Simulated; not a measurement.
# InP (F-43m) under uniaxial strain along [001], part 2 of 3

Wanted: the shifts of the zone-centre modes of InP (F-43m) with strain.

DFT LDA, scalar-relativistic, plane waves, PAW; PAW set soft_1.

So far. Step 3 (Tight relaxation): The forces vanish by symmetry and the pressure is 0.000 GPa, within the tolerances set. The cell now holds 24.73 Å³/atom.

The database entry behind the starting cell differs from later determinations by our own check (0.1 to 0.3 % short, probably kX units), so it need not match the best structure at ambient conditions.

In doubt: the program warns that the response may not be converged on this k-mesh (steps 4, 6), which bears on the force constants and all frequencies.

### 4. Modes at rest

The modes at rest are the reference of the series, and the response to a field gives the dielectric tensor and the Born charges.

Contents of input.yaml:

```yaml
crystal:
  lattice:
    - [0.0, 2.9134906291, 2.9134906291]
    - [2.9134906291, 0.0, 2.9134906291]
    - [2.9134906291, 2.9134906291, 0.0]
  atoms:
    - { symbol: P, position: [0.75, 0.75, 0.75] }
    - { symbol: In, position: [0.0, 0.0, 0.0] }
kpoints:
  mp_grid: { grid: [20, 20, 20] }
hamiltonian:
  xc: lda
  pseudopotentials: { kind: paw, paw: { folder: soft_1 }, xc_functional: pbe }
scf:
  occupations: { method: fixed }
output:
  eigenvalues: true
phonons:
  method: dfpt
  dielectric: true
  rigid_motions: translations
```

Started as:

```
> dft run input.yaml --threads 4 --pin off --max-ram 10240MiB --backend cpu --events-out ev --progress --plain --runs-dir out
```

Numbers of over 12 decimals in the logs are rounded to 6 here.

The log of the run:

```text
[...]
Crystal: 2 atoms, lattice volume = 49.462 Å³
Basis set: ecut = 420 eV, 941 PW (Γ), exchange–correlation on 60×60×60 points (8 copies of the dense FFT grid, shifted against one another)
Bands: 13, of which v1, the nominal top of the filled ones, is band 9 counted from 1 (8 counted from 0)
Symmetry: 24 space group operations
k-points: 1166 of 8000 (irreducible under 4 space group operations, time reversal used)
[...]
SCF iter   1: F=—  HF=-6183.863573 eV  |F-HF|=—  |Δ(HF+E_count)|=         —  Δρ=3.30e-2  dr2=7.93e-1  ethr=3.10e-3  ⟨swp⟩=5.0  Hψ=80860  notcnv=0  defer=2208
[...]
SCF iter   8: F=-6183.604890 eV  HF=-6183.604890 eV  |F-HF|=8.19e-12  |Δ(HF+E_count)|=  6.51e-10  Δρ=1.32e-7  dr2=1.28e-11  ethr=1.00e-12  ⟨swp⟩=10.6  Hψ=115005  notcnv=0
SCF 1 converged in 8 iterations: F = -6183.604890 eV  dr2 = 1.28e-11
[...]
NSCF: frozen V_eff on 1 k-points
DFPT response loops at Γ: preconditioner auto → none (the input reference at scf.mixing.eps_inf says where Resta's filter doesn't serve); β = 0.50; Broyden in place of MSR1
── the response to a field inside a basis, on 22×22×22 k-points: an SCF that follows is theirs, and a resumed run solves both again ──
Bands: 10, of which v1, the nominal top of the filled ones, is band 9 counted from 1 (8 counted from 0)
k-points: 1012
[...]
Eigensolver: Dense (1012 Hₖ)
SCF iter   1: F=—  HF=-6183.602693 eV  |F-HF|=—  |Δ(HF+E_count)|=         —  Δρ=6.44e-5  dr2=3.59e-7  ethr=1.00e-1
[...]
SCF iter   3: F=-6183.602694 eV  HF=-6183.602694 eV  |F-HF|=1.09e-8  |Δ(HF+E_count)|=   5.16e-8  Δρ=4.51e-6  dr2=9.47e-9  ethr=5.86e-10
SCF 1 converged in 3 iterations: F = -6183.602694 eV  dr2 = 9.47e-9
[...]
WARN: field response: ε∞ stands inside a basis, on 22×22×22 points; the force constants stand on the 20×20×20 k-mesh, whose period is 11.28 times the interband length at k = (0.0000, 0.0000, 0.0000), direct gap 0.575 eV, under 14: take them and everything formed from them as unconverged, and compare with a denser kpoints.mp_grid
SCF converged after 8 iterations
Free energy (F): -6183.604890 eV
[...]
Internal energy: -6183.604890 eV  (E = F + TS)
E sigma→0 (E₀):  -6183.604890 eV
Fermi energy:    6.998179 eV
[...]
--- Band table (eV; the first three rows and the last of 1166) ---
  k-point 0: bands = [... 5 lower, -4.6804, 6.9982, 6.9982, 6.9982, 7.5732, 10.9565, 10.9565, 10.9565]
  k-point 1: bands = [... 5 lower, -4.6504, 6.5149, 6.9632, 6.9632, 7.9614, 10.9601, 11.0086, 11.0086]
  k-point 2: bands = [... 5 lower, -4.5613, 5.7763, 6.8665, 6.8665, 8.3969, 11.0254, 11.1505, 11.1505]
  k-point 1165: bands = [... 5 lower, -2.0901, 1.1991, 3.9204, 3.9445, 11.1799, 11.3334, 12.4454, 13.0425]
--- Phonons (Γ-DFPT): 2 representative perturbations + reference, on 1166 of 8000 k-points (Σ response iterations 6) ---
  k mesh reduced under 4 symmetry operations, with k and −k counted as one. Each operation leaves every solved perturbation unchanged. A smaller set is not considered because the run solves the response to a homogeneous field
  ASR residual: 1.133e-4 → 0.000e0 eV/Å²; symmetrization residual: 3.233e-6 eV/Å²
  ASR residual per site (eV/Å²): 1.13e-4 3.98e-5
  Γ frequencies (cm⁻¹): 0.00 0.00 0.00 303.62 303.62 303.62
  ε∞ (high-frequency dielectric tensor):
       11.644464    -0.000000     0.000000
       -0.000000    11.644464     0.000000
        0.000000     0.000000    11.644464
  ε⁰ (static dielectric tensor: ions relaxed, cell fixed):
       14.330477     0.000000     0.000000
        0.000000    14.330477     0.000000
        0.000000     0.000000    14.330477
  ε⁰ − ε∞ (ionic part):
        2.686013     0.000000     0.000000
        0.000000     2.686013     0.000000
        0.000000     0.000000     2.686013
  softest optical mode at Γ: 303.62 cm⁻¹; the repairs (sum rule, projections) moved no ω² at Γ by more than (1.08 cm⁻¹)²
  Born effective charges Z* (e; rows j = field, columns β = displacement):
    site 0:
        -2.46400   -0.00000   -0.00000
        -0.00000   -2.46400   -0.00000
        -0.00000   -0.00000   -2.46400
    site 1:
         2.46400    0.00000    0.00000
         0.00000    2.46400    0.00000
         0.00000    0.00000    2.46400
  Z* charge neutrality: 6.077e-4 e pre-enforcement
  solved inside a basis spanned on kpoints, on 22×22×22 k-points transformed towards the longest dipole: ε∞ is read to err by 3.4e-2, Z* by 1.4e-2 e (field_mesh: kpoints solves on kpoints); Z* is corrected for what the basis lacks
  optical modes at Γ without the LO–TO term, one row a degenerate level:
      ω (cm⁻¹)  modes    IR ((D/Å)²/amu)
        303.62      3            17.2263
  optical modes at Γ + LO–TO along q̂ = [1.0000, 0.0000, 0.0000]:
      ω (cm⁻¹)  modes    IR ((D/Å)²/amu)
        303.62      2            11.4842
        336.82      1             5.7421
  optical modes at Γ + LO–TO along q̂ = [0.0000, 1.0000, 0.0000]:
      ω (cm⁻¹)  modes    IR ((D/Å)²/amu)
        303.62      2            11.4842
        336.82      1             5.7421
  optical modes at Γ + LO–TO along q̂ = [0.0000, 0.0000, 1.0000]:
      ω (cm⁻¹)  modes    IR ((D/Å)²/amu)
        303.62      2            11.4842
        336.82      1             5.7421
```

Wall time 2.1 min (4 threads of Arm Neoverse V2, shared host); peak memory 3.1 GiB.

This step gave:

| Property | Result |
| --- | --- |
| sum-rule residual before enforcement | 1.13e-4 eV/Å² |
| miss of the charge sum rule | 6.08e-4 e |
| estimated error of the dielectric tensor | 0.03444 |
| estimated error of the Born charges | 0.01413 e |
| point group | -43m |
| highest optical mode at the zone centre (no LO-TO term) | 303.6 cm⁻¹ |
| lowest optical zone-centre mode | 303.6 cm⁻¹ |
| mean high-frequency dielectric constant | 11.64 |
| largest Born charge (third of the trace) | -2.464 e |
| mean static dielectric constant | 14.33 |
| top of the zone-centre spectrum with the field | 336.8 cm⁻¹ |

Without the LO-TO term. Patterns of degenerate modes are one choice out of their space. Modes at Γ, with each element's share of the kinetic energy:

| mode | frequency (cm⁻¹) | symmetry | P % | In % |
| --- | --- | --- | --- | --- |
| 1 | 0.0 | acoustic | 21 | 79 |
| 2 | 0.0 | acoustic | 21 | 79 |
| 3 | 0.0 | acoustic | 21 | 79 |
| 4 | 303.6 | T2 | 79 | 21 |
| 5 | 303.6 | T2 | 79 | 21 |
| 6 | 303.6 | T2 | 79 | 21 |

Displacements in mode 5 (303.6 cm⁻¹), the largest set to 1:
```
P1   0.00  1.00  0.00
In2  0.00 -0.27  0.00
```

Optical modes at the zone centre, without and with the macroscopic field of the longitudinal modes; each column is sorted by frequency, so a row need not hold one and the same mode. Modes with and without the field, by row:

| rank among optical modes | no field (cm⁻¹) | q along (1, 0, 0) (cm⁻¹) |
| --- | --- | --- |
| 1 | 303.6 | 303.6 |
| 2 | 303.6 | 303.6 |
| 3 | 303.6 | 336.8 |

Born charge (rows field, columns displacement) (e), principal values of the symmetric part by kind of site:

| atom | atoms with these values | low | middle | high | mean |
| --- | --- | --- | --- | --- | --- |
| P1 | 1 | -2.46 | -2.46 | -2.46 | -2.46 |
| In2 | 1 | 2.46 | 2.46 | 2.46 | 2.46 |

In full for In2:

```
2.46 0.00 0.00
0.00 2.46 0.00
0.00 0.00 2.46
```

High-frequency dielectric tensor:

```
11.64  0.00  0.00
 0.00 11.64  0.00
 0.00  0.00 11.64
```

Static dielectric tensor (ions relaxed, fixed cell):

```
14.33  0.00  0.00
 0.00 14.33  0.00
 0.00  0.00 14.33
```

Transverse modes. Infrared lines, with heights relative to the strongest:

| position (cm⁻¹) | label | relative intensity |
| --- | --- | --- |
| 304 | T2 | 100 |

Before it was imposed, the acoustic sum rule was missed by 1.1e-4 eV/Å² and the charge sum rule by 6.1e-4 e. Small misses are needed for a sound result but don't prove that mesh and cutoff are converged. The lowest optical mode is real, 304 cm⁻¹.

The log warns of the k mesh: “the force constants stand on the 20×20×20 k-mesh, whose period is 11.28 times the interband length at k = (0.0000, 0.0000, 0.0000), direct gap 0.575 eV, under 14: take them and everything formed from them as unconverged”. So the frequencies of this run count as unconverged too.

### 5. A member of the series: uniaxial strain of +2 % along [001]

The cell takes a uniaxial strain of +2 % along [001]. The strained length and the angles are held, while the rest of the cell and the atoms relax.

input.yaml, the sections that differ from step 4:

```yaml
crystal:
  lattice:
    - [0.0, 2.9031408859, 2.9717604417]
    - [2.9031408859, 0.0, 2.9717604417]
    - [2.9031408859, 2.9031408859, 0.0]
  atoms:
    - { symbol: P, position: [0.75, 0.75, 0.75] }
    - { symbol: In, position: [0.0, 0.0, 0.0] }
  conventional_axes: [[-1, 1, 1], [1, -1, 1], [1, 1, -1]]
scf:
  occupations: { method: gaussian, width: 0.02 }
output:
  forces: true
  stress: true
  eigenvalues: true
relax:
  adjacent_minimum: "off"
  f_tol: 0.001
  max_steps: 60
  cell: { stress_tol: 0.01, fix: [c, angles] }
# kpoints, hamiltonian: as in step 4
# phonons: removed
```

The log of the run:

```text
[...]
Crystal: 2 atoms, lattice volume = 50.093 Å³
Basis set: ecut = 420 eV, 949 PW (Γ)
Bands: 13, of which v1, the nominal top of the filled ones, is band 9 counted from 1 (8 counted from 0)
Symmetry: 8 space group operations
[...]
k-points: 641 of 8000 (time reversal used)
[...]
k-point 640: bands = [... 5 lower, -2.3032, 0.8867, 4.6318, 4.6318, 8.6086, 9.2031, 15.8034, 16.4307]
--- Relaxed structure (3 steps of the walk, 3 accepted, 1 SCFs on fresh bases) ---
[...]
cell:  # Å, volume = 49.7443 Å³
    - [0, 2.893010, 2.9717604417]
    - [2.893010, 0, 2.9717604417]
    - [2.893010, 2.893010, 0]
  atoms:
    - { symbol: P, position: [0.750000, 0.750000, 0.750000] }
    - { symbol: In, position: [0, 0, 0] }
[key lines of the parts left out:]
SCF converged after 7 iterations
Free energy (F): -6183.601125 eV
Fermi energy:    7.217105 eV
P = ⅓ Tr σ = -0.4175 GPa (-4.175 kbar)
```

Run time: 40 s. Hardware: 4 threads; peak memory 0.79 GiB; 2.6 min of CPU time.

Step by step:

| step | energy less that of the first step (eV) | largest force component (eV/Å) | pressure (GPa) | volume (Å³) |
| --- | --- | --- | --- | --- |
| 1 | 0.0000 | 0.0000 | -0.89 | 50.09 |
| 2 | -0.0006 | 0.0000 | -0.37 | 49.71 |
| 3 | -0.0006 | 0.0000 | -0.42 | 49.74 |
| 4* | -0.0006 | 0.0000 | -0.42 | 49.74 |

Relaxation steps marked * repeat the geometry before them on a plane-wave basis chosen anew for their cell, so energy and pressure can jump there.

Forces are held to the 8 operations that the run works with; a distortion that breaks them can't arise in this run.

| conventional cell, symmetrised | before | after | change |
| --- | --- | --- | --- |
| a (Å) | 4.106 | 4.091 | -0.3 % |
| b (Å) | 4.106 | 4.091 | -0.3 % |
| c (Å) | 5.944 | 5.944 | +0.0 % |
| volume (Å³/atom) | 25.05 | 24.87 | -0.7 % |

The relaxed structure:

```xyz
2
Lattice="0.0000 2.8930 2.9718 2.8930 0.0000 2.9718 2.8930 2.8930 0.0000" Properties=species:S:1:pos:R:3 pbc="T T T"
P     4.3395    4.3395    4.4576
In    0.0000    0.0000    0.0000
```

Numbers from this step:

| Item | Value |
| --- | --- |
| pressure | -0.4175 GPa |
| gap on the k-mesh | 0.4958 eV |
| volume per atom | 24.87 Å³ |

The forces vanish by symmetry.

### 6. Modes of this member: uniaxial strain of +2 % along [001]

The zone-centre modes follow for uniaxial strain of +2 % along [001], with the response to a field.

input.yaml, the sections that differ from step 5:

```yaml
crystal:
  lattice:
    - [0.0, 2.8930095274, 2.9717604417]
    - [2.8930095274, 0.0, 2.9717604417]
    - [2.8930095274, 2.8930095274, 0.0]
  atoms:
    - { symbol: P, position: [0.75, 0.75, 0.75] }
    - { symbol: In, position: [0.0, 0.0, 0.0] }
scf:
  occupations: { method: fixed }
output:
  eigenvalues: true
phonons:
  method: dfpt
  dielectric: true
  rigid_motions: translations
# kpoints, hamiltonian: as in step 5
# relax: removed
```

The log of the run:

```text
[...]
Crystal: 2 atoms, lattice volume = 49.744 Å³
Basis set: ecut = 420 eV, 949 PW (Γ), exchange–correlation on 60×60×60 points (8 copies of the dense FFT grid, shifted against one another)
Bands: 13, of which v1, the nominal top of the filled ones, is band 9 counted from 1 (8 counted from 0)
Symmetry: 8 space group operations
k-points: 4004 of 8000 (irreducible under 1 space group operation, time reversal used)
[...]
SCF iter   1: F=—  HF=-6183.857161 eV  |F-HF|=—  |Δ(HF+E_count)|=         —  Δρ=3.27e-2  dr2=7.87e-1  ethr=3.10e-3  ⟨swp⟩=5.0  Hψ=277527  notcnv=0  defer=7726
[...]
SCF iter   8: F=-6183.601125 eV  HF=-6183.601125 eV  |F-HF|=6.37e-12  |Δ(HF+E_count)|=  6.70e-10  Δρ=1.30e-7  dr2=1.25e-11  ethr=1.00e-12  ⟨swp⟩=10.6  Hψ=395170  notcnv=0
SCF 1 converged in 8 iterations: F = -6183.601125 eV  dr2 = 1.25e-11
[...]
Bands: 10, of which v1, the nominal top of the filled ones, is band 9 counted from 1 (8 counted from 0)
k-points: 2783
[...]
Eigensolver: Dense (2783 Hₖ)
SCF iter   1: F=—  HF=-6183.599303 eV  |F-HF|=—  |Δ(HF+E_count)|=         —  Δρ=6.65e-5  dr2=4.13e-7  ethr=1.00e-1
[...]
SCF iter   3: F=-6183.599303 eV  HF=-6183.599304 eV  |F-HF|=1.21e-8  |Δ(HF+E_count)|=   7.05e-8  Δρ=4.75e-6  dr2=1.06e-8  ethr=6.70e-10
SCF 1 converged in 3 iterations: F = -6183.599303 eV  dr2 = 1.06e-8
[...]
SCF converged after 8 iterations
Free energy (F): -6183.601125 eV
[...]
Internal energy: -6183.601125 eV  (E = F + TS)
E sigma→0 (E₀):  -6183.601125 eV
Fermi energy:    6.968918 eV
[...]
--- Band table (eV; the first three rows and the last of 4004) ---
  k-point 0: bands = [... 5 lower, -4.7124, 6.8332, 6.9689, 6.9689, 7.4647, 10.8731, 10.8731, 10.9162]
  k-point 1: bands = [... 5 lower, -4.6827, 6.4274, 6.8484, 6.9358, 7.8615, 10.8743, 10.9257, 10.9677]
  k-point 2: bands = [... 5 lower, -4.5944, 5.6960, 6.7445, 6.8442, 8.2987, 10.9277, 11.0699, 11.1119]
  k-point 4003: bands = [... 5 lower, -2.9212, 1.0254, 5.8260, 6.0086, 8.2479, 11.5468, 11.7210, 13.8532]
[...]
k mesh reduced under 1 symmetry operation, with k and −k counted as one. Each operation leaves every solved perturbation unchanged. A smaller set is not considered because the run solves the response to a homogeneous field
  ASR residual: 1.167e-4 → 0.000e0 eV/Å²; symmetrization residual: 8.491e-6 eV/Å²
  ASR residual per site (eV/Å²): 1.17e-4 3.40e-5
  Γ frequencies (cm⁻¹): 0.00 0.00 0.00 299.91 299.91 303.38
  ε∞ (high-frequency dielectric tensor):
       11.801506     0.000000     0.000000
        0.000000    11.801506     0.000000
        0.000000     0.000000    11.810446
  ε⁰ (static dielectric tensor: ions relaxed, cell fixed):
       14.488886     0.000000     0.000000
        0.000000    14.488886     0.000000
        0.000000     0.000000    14.664510
  ε⁰ − ε∞ (ionic part):
        2.687379     0.000000     0.000000
        0.000000     2.687379     0.000000
        0.000000     0.000000     2.854064
[...]
Born effective charges Z* (e; rows j = field, columns β = displacement):
    site 0:
        -2.44147    0.00000    0.00000
         0.00000   -2.44147   -0.00000
        -0.00000   -0.00000   -2.54517
    site 1:
         2.44147    0.00000    0.00000
         0.00000    2.44147    0.00000
         0.00000    0.00000    2.54517
  Z* charge neutrality: 7.485e-4 e pre-enforcement
[...]
optical modes at Γ without the LO–TO term, one row a degenerate level:
      ω (cm⁻¹)  modes    IR ((D/Å)²/amu)
        299.91      2            11.2752
        303.38      1             6.1267
  optical modes at Γ + LO–TO along q̂ = [1.0000, 0.0000, 0.0000]:
      ω (cm⁻¹)  modes    IR ((D/Å)²/amu)
        299.91      1             5.6376
        303.38      1             6.1267
        332.31      1             5.6376
  optical modes at Γ + LO–TO along q̂ = [0.0000, 1.0000, 0.0000]:
      ω (cm⁻¹)  modes    IR ((D/Å)²/amu)
        299.91      1             5.6376
        303.38      1             6.1267
        332.31      1             5.6376
  optical modes at Γ + LO–TO along q̂ = [0.0000, 0.0000, 1.0000]:
      ω (cm⁻¹)  modes    IR ((D/Å)²/amu)
        299.91      2            11.2752
        338.06      1             6.1267
```

It took 9.6 min on 4 threads; peak memory 7.5 GiB; 37 min of CPU time.

This step gave:

| Item | Value |
| --- | --- |
| sum-rule residual before enforcement | 1.17e-4 eV/Å² |
| miss of the charge sum rule | 7.48e-4 e |
| estimated error of the dielectric tensor | 0.03500 |
| estimated error of the Born charges | 0.01496 e |
| point group | -42m |
| highest optical mode at the zone centre (no LO-TO term) | 303.4 cm⁻¹ |
| lowest optical zone-centre mode | 299.9 cm⁻¹ |
| mean high-frequency dielectric constant | 11.80 |
| largest Born charge (third of the trace) | -2.476 e |
| mean static dielectric constant | 14.55 |
| top of the zone-centre spectrum with the field | 338.1 cm⁻¹ |

Without the LO-TO term. Patterns of degenerate modes are one choice out of their space. Modes at Γ, with each element's share of the kinetic energy:

| mode | frequency (cm⁻¹) | symmetry | P % | In % |
| --- | --- | --- | --- | --- |
| 1 | 0.0 | acoustic | 21 | 79 |
| 2 | 0.0 | acoustic | 21 | 79 |
| 3 | 0.0 | acoustic | 21 | 79 |
| 4 | 299.9 | E | 79 | 21 |
| 5 | 299.9 | E | 79 | 21 |
| 6 | 303.4 | B2 | 79 | 21 |

Transverse modes. Infrared lines, with heights relative to the strongest:

| position (cm⁻¹) | label | relative intensity |
| --- | --- | --- |
| 300 | E | 100 |
| 303 | B2 | 54 |

Without the LO-TO term the lowest optical mode is real, 300 cm⁻¹, and the highest lies at 303.4 cm⁻¹.

The log warns of the k mesh: “the force constants stand on the 20×20×20 k-mesh, whose period is 10.56 times the interband length at k = (0.0000, 0.0000, 0.0000), direct gap 0.496 eV, under 14: take them and everything formed from them as unconverged”. So the frequencies of this run count as unconverged too.

### 7. Relaxation of a member: uniaxial strain of -2 % along [001]

The cell takes a uniaxial strain of -2 % along [001]. The strained length and the angles are held, while the rest of the cell and the atoms relax.

input.yaml, the sections that differ from step 6:

```yaml
crystal:
  lattice:
    - [0.0, 2.9240816045, 2.8552208165]
    - [2.9240816045, 0.0, 2.8552208165]
    - [2.9240816045, 2.9240816045, 0.0]
  atoms:
    - { symbol: P, position: [0.75, 0.75, 0.75] }
    - { symbol: In, position: [0.0, 0.0, 0.0] }
  conventional_axes: [[-1, 1, 1], [1, -1, 1], [1, 1, -1]]
scf:
  occupations: { method: gaussian, width: 0.02 }
output:
  forces: true
  stress: true
  eigenvalues: true
relax:
  adjacent_minimum: "off"
  f_tol: 0.001
  max_steps: 60
  cell: { stress_tol: 0.01, fix: [c, angles] }
# kpoints, hamiltonian: as in step 6
# phonons: removed
```

The log of the run:

```text
[...]
Crystal: 2 atoms, lattice volume = 48.826 Å³
Basis set: ecut = 420 eV, 941 PW (Γ)
Bands: 13, of which v1, the nominal top of the filled ones, is band 9 counted from 1 (8 counted from 0)
Symmetry: 8 space group operations
[...]
k-points: 641 of 8000 (time reversal used)
[...]
k-point 640: bands = [... 5 lower, -2.0516, 1.2136, 4.5298, 4.5298, 8.5337, 9.0171, 16.3736, 16.6218]
--- Relaxed structure (3 steps of the walk, 3 accepted, 1 SCFs on fresh bases) ---
[...]
cell:  # Å, volume = 49.1879 Å³
    - [0, 2.934906, 2.8552208165]
    - [2.934906, 0, 2.8552208165]
    - [2.934906, 2.934906, 0]
  atoms:
    - { symbol: P, position: [0.750000, 0.750000, 0.750000] }
    - { symbol: In, position: [0, 0, 0] }
[key lines of the parts left out:]
SCF converged after 6 iterations
Free energy (F): -6183.601283 eV
Fermi energy:    7.413903 eV
P = ⅓ Tr σ = 0.3796 GPa (3.796 kbar)
```

It took 37 s on 4 threads; peak memory 0.77 GiB; 2.4 min of CPU time.

Relaxation path:

| step | energy less that of the first step (eV) | largest force component (eV/Å) | pressure (GPa) | volume (Å³) |
| --- | --- | --- | --- | --- |
| 1 | 0.0000 | 0.0000 | 0.93 | 48.83 |
| 2 | -0.0006 | 0.0000 | 0.35 | 49.21 |
| 3 | -0.0006 | 0.0000 | 0.38 | 49.19 |
| 4* | -0.0007 | 0.0000 | 0.38 | 49.19 |

Relaxation steps marked * repeat the geometry before them on a plane-wave basis chosen anew for their cell, so energy and pressure can jump there.

The run keeps the 8 symmetry operations that it works with, so distortions that break them were not tested.

| conventional cell, symmetrised | before | after | change |
| --- | --- | --- | --- |
| a (Å) | 4.135 | 4.151 | +0.4 % |
| b (Å) | 4.135 | 4.151 | +0.4 % |
| c (Å) | 5.710 | 5.710 | -0.0 % |
| volume (Å³/atom) | 24.41 | 24.59 | +0.7 % |

The relaxed structure:

```xyz
2
Lattice="0.0000 2.9349 2.8552 2.9349 0.0000 2.8552 2.9349 2.9349 0.0000" Properties=species:S:1:pos:R:3 pbc="T T T"
P     4.4024    4.4024    4.2828
In    0.0000    0.0000    0.0000
```

This step gave:

```
pressure          : 0.3796 GPa
gap on the k-mesh : 0.5169 eV
volume per atom   : 24.59 Å³
```

The forces vanish by symmetry.

The cell grew by 0.7 % in volume.

[end of part 2 of 3]

[Logs are printed without paths, hosts, clocks, repeated set-up lines and the standing remarks that a program may print on its own settings, such as how far it seeks lower states.]

[Hosts, paths, dates, database ids (printed as entryN), source tags and the programs' standing remarks are cut or masked in the printed files.]
